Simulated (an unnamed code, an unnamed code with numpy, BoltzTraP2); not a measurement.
# Band extrema and thermoelectric coefficients of AlN, part 3 of 3

Aim: where do the bands of AlN have their extrema, how heavy are electrons and holes, and what Seebeck coefficient follows?

unnamed code; DFT PBEsol, scalar-relativistic, plane waves, PAW.

So far, gap on the ground-state mesh (eV): step 2 (a first look on a coarse mesh) 3.20; step 5 (k-mesh 10×10×10, smearing width 0.01 eV, other band count) 3.20.

### Step 7. BoltzTraP2

A public code on the same bands checks the own sums.

This step: DFT PBEsol, scalar-relativistic, plane waves, PAW; rigid bands, constant relaxation time (BoltzTraP2 26.3.1).

The run is started by

```sh
> btp2 -vv -n 4 interpolate -m 10 -e -0.13 -E 0.13 boltztrap.boltztrap
> btp2 -vv -n 4 integrate interpolation.bt2 300:801:250
```

Numbers of over 12 decimals in the logs are rounded to 6 here.

The program printed:

```text
[... loader messages cut ...]
INFO    │ successfully loaded a VASP calculation
INFO    │ Fermi energy: 0.311279
INFO    │ Number of independent second-order linear response tensors: 1
INFO    │ Nvalence (before BANDANA) = 8.0
INFO    │ BANDANA output
INFO    │ 1 0.035470 0.252556 True
INFO    │ 2 0.110006 0.252556 True
INFO    │ 3 0.152188 0.252556 True
INFO    │ 4 0.370001 0.543180 True
INFO    │ Nvalence (after BANDANA chops off low and high lying bands) = 6.0
INFO    │ there are 413 irreducible k points in the input
INFO    │ 4130 irreducible k points have been requested
INFO    │ 48 unique rotations
INFO    │ 198240 total k points in the sphere
INFO    │ 4645 irreducible k points have been generated
INFO    │ the interpolation took 3.63 s
INFO    │ about to save the results to <dir>
INFO    │ saving the results took 0.266 s
INFO    │ successfully loaded a BT2 calculation
INFO    │ Fermi energy: 0.311279
INFO    │ sucessfully loaded interpolation.bt2
INFO    │ rebuilding the bands took 2.06 s
INFO    │ computing the DOS took 1.26 s
INFO    │ smoothing the DOS took 0.000936 s
INFO    │ Temperatures: [300. 550. 800.]
INFO    │ Fermi level from DFT: 0.311279
INFO    │ Refined Fermi level: 0.311403
INFO    │ Intrinsic chemical potential for each T: [0.31140322 0.31140322 0.31140322]
INFO    │ Chemical potentials: [0.05905471 0.05952949 0.06000428 0.06047907 0.06095385 0.06142864
INFO    │  ...
INFO    │ computing the FD moments took 0.403 s
INFO    │ trace output file: interpolation.trace
INFO    │ conductivity/seebeck output file: interpolation.condtens
INFO    │ Hall coefficient output file: interpolation.halltens
INFO    │ JSON output file: interpolation.btj
```

Elapsed: 13 s, on 4 threads of Arm Neoverse V1, shared host; peak memory 0.95 GiB.

Resolved: 1.6 or more steps of the interpolation mesh to the thermal or Fermi wavevector, and some 400 points in the thermal shell; interpolated between the rows of .condtens and .halltens to the stated doping; x, y and z agree. Transport, by row:

```
T (K)  doping (cm^-3, + holes)  mu - E_VBM (eV)  S x (uV/K)  sigma/tau x (1/(Ω m s))  kappa_e/tau x (W/(m K s))  R_H xyz, B along z (cm³/C)  resolved by the mesh
  300                 -1.00e21            3.631         -26                  6.64e19                    4.80e14                    -0.00615                   yes
  300                 -3.00e20            3.396       -52.7                  2.13e19                    1.51e14                     -0.0206                    no
  300                 -1.00e20            3.289        -101                  7.36e18                    4.81e13                     -0.0614                    no
  300                 -3.00e19            3.226        -182                  2.28e18                    1.30e13                        -0.2                    no
  300                 -1.00e19            3.187      -269.8                  7.53e17                    4.24e12                       -0.61                   yes
  300                 -1.00e18            3.123      -463.5                  7.49e16                    4.22e11                       -6.14                   yes
  300                  1.00e18           0.1668       734.1                  2.21e16                    1.08e11                        4.52                   yes
  300                  1.00e19           0.1071       535.9                  2.21e17                    1.09e12                       0.452                   yes
  300                  3.00e19           0.0783       441.5                  6.61e17                    3.28e12                        0.15                   yes
  300                  1.00e20           0.0459       338.8                  2.19e18                    1.10e13                      0.0449                   yes
  300                  3.00e20           0.0138       247.1                  6.47e18                    3.34e13                      0.0148                   yes
  300                  1.00e21          -0.0303       152.9                  2.07e19                    1.16e14                      0.0043                   yes
  550                 -1.00e21            3.626       -44.9                  6.62e19                    8.59e14                    -0.00615                   yes
  550                 -3.00e20            3.388       -92.8                  2.13e19                    2.54e14                     -0.0205                   yes
  550                 -1.00e20            3.271      -160.5                  7.29e18                    8.02e13                     -0.0612                    no
  550                 -3.00e19            3.189        -253                  2.22e18                    2.30e13                      -0.203                   yes
  550                 -1.00e19             3.13      -344.4                  7.41e17                    7.54e12                      -0.609                   yes
  550                 -1.00e18            3.017      -541.2                  7.42e16                    7.47e11                        -6.1                   yes
  550                  1.00e18           0.3413       805.1                  2.04e16                    1.86e11                        4.33                   yes
  550                  1.00e19           0.2321         607                  2.04e17                    1.88e12                       0.433                   yes
  550                  3.00e19           0.1797       512.5                  6.12e17                    5.64e12                       0.144                   yes
  550                  1.00e20           0.1216       409.2                  2.04e18                    1.89e13                      0.0432                   yes
  550                  3.00e20           0.0665       315.7                  6.07e18                    5.71e13                      0.0143                   yes
  550                  1.00e21          -0.0013       216.2                  1.99e19                    1.95e14                     0.00426                   yes
  800                 -1.00e21             3.62       -64.4                  6.59e19                    1.20e15                    -0.00615                   yes
  800                 -3.00e20            3.373      -125.9                  2.10e19                    3.47e14                     -0.0204                   yes
  800                 -1.00e20            3.243      -203.2                  7.18e18                    1.11e14                     -0.0613                   yes
  800                 -3.00e19            3.139      -300.1                  2.18e18                    3.25e13                      -0.204                   yes
  800                 -1.00e19            3.057      -392.7                  7.27e17                    1.07e13                      -0.611                   yes
  800                 -1.00e18            2.896      -590.2                  7.28e16                    1.07e12                       -6.11                   yes
  800                  1.00e18           0.5293       849.9                  1.96e16                    2.67e11                        4.23                   yes
  800                  1.00e19           0.3704       651.9                  1.96e17                    2.70e12                       0.423                   yes
  800                  3.00e19           0.2944       557.3                  5.89e17                    8.13e12                       0.141                   yes
  800                  1.00e20           0.2105       453.8                  1.96e18                    2.72e13                      0.0423                   yes
  800                  3.00e20           0.1321       359.9                  5.86e18                    8.20e13                      0.0141                   yes
  800                  1.00e21           0.0396       258.8                  1.94e19                    2.78e14                     0.00419                   yes
```

Where its mesh resolves the carriers it lies within 2 µV/K of the own sums, in the mean over directions.

### Step 8. Transport again, with the gap or the interpolation changed

A gap that is too small overstates the minority carriers when hot, so the conduction bands are shifted up rigidly.

This step: DFT PBEsol, scalar-relativistic, plane waves, PAW (unnamed code with numpy post-processing).

This step gave:

- gap used: 5.4 eV

Mean of the diagonal. Table of Seebeck coefficient by n-type doping:

```
n-type doping (cm^-3)  300 K (μV/K)  600 K (μV/K)  900 K (μV/K)
               1.0e17          -660          -751          -804
               1.0e18          -462          -552          -606
               3.0e18          -368          -458          -511
               1.0e19          -268          -356          -408
               3.0e19          -181          -264          -315
               1.0e20          -102          -170          -217
               3.0e20         -52.6         -99.6          -138
               1.0e21         -24.7         -48.8         -71.9
```

Mean of the diagonal. Table of Seebeck coefficient by p-type doping:

```
p-type doping (cm^-3)  300 K (μV/K)  600 K (μV/K)  900 K (μV/K)
               1.0e17           934          1014          1063
               1.0e18           735           816           865
               3.0e18           641           721           770
               1.0e19           537           618           666
               3.0e19           443           523           572
               1.0e20           340           420           468
               3.0e20           248           326           374
               1.0e21           154           226           273
```

Settings: bands on 24×24×24 points, 2526 star functions (5 a point), sums on 120×120×120; conduction bands shifted by 2.20 eV, to a gap of 5.40 eV (a typed value near the measured gaps).

For p-type 1e18 cm⁻³ at 900 K the Seebeck coefficient goes from 865 to 865 µV/K.

### Step 9. What came out

```yaml
gap: 3.196 eV, indirect
valence_band_maximum: Γ
conduction_band_minimum: X
electron_masses_m: 0.318, 0.318, 0.521
electron_valleys: 3
hole_masses_along_100_from_the_top_branch_down_m: 1.43, 1.43, 0.312
hole_masses_along_111_from_the_top_branch_down_m: 4.35, 4.35, 0.242
seebeck_coefficient_at_300_k_n_type_1e19_cm_minus3_x_y_z: -268, -268, -268 µV/K
seebeck_coefficient_at_300_k_p_type_1e19_cm_minus3_x_y_z: 537, 537, 537 µV/K
```

AlN has an indirect gap of 3.20 eV at this level, from Γ to X, with conductivity masses of 0.37 mₑ (from the curvature) for electrons and 1.3 mₑ (thermal average) for holes. The conduction valley is anisotropic: its heaviest mass is 1.6 times its lightest. The valence top is 3-fold degenerate, so holes have several branches whose masses depend on direction. At 1e20 cm⁻³ and 300 K the power factor over τ is larger for holes, by a factor of 3.3; equal relaxation times are assumed, which favours heavy bands. BoltzTraP2 and the finer own interpolation differ by 1 µV/K in the median over 9 shared points, 2 at most. Between 1e17 and 1e18 cm⁻³ the Seebeck coefficient of holes falls by 198 µV/K, the (k/e) ln 10 = 198 µV/K a decade of a non-degenerate gas. Semilocal functionals usually give gaps that are too small, and light masses that are too light along with them. The cell is held at the given size, where this functional leaves a pressure of 1.3 GPa; gaps, masses and elastic constants belong to that cell. Without spin–orbit coupling the valence top is threefold; the coupling would split off one band and change the heavy-hole masses.

[Launcher and loader lines and one remark on files are left out of these logs.]

[Logs are printed without paths, hosts, clocks, repeated set-up lines and the standing remarks that a program may print on its own settings, such as how far it seeks lower states.]

[Hosts, paths, dates, database ids (printed as entryN), source tags and the programs' standing remarks are cut or masked in the printed files.]
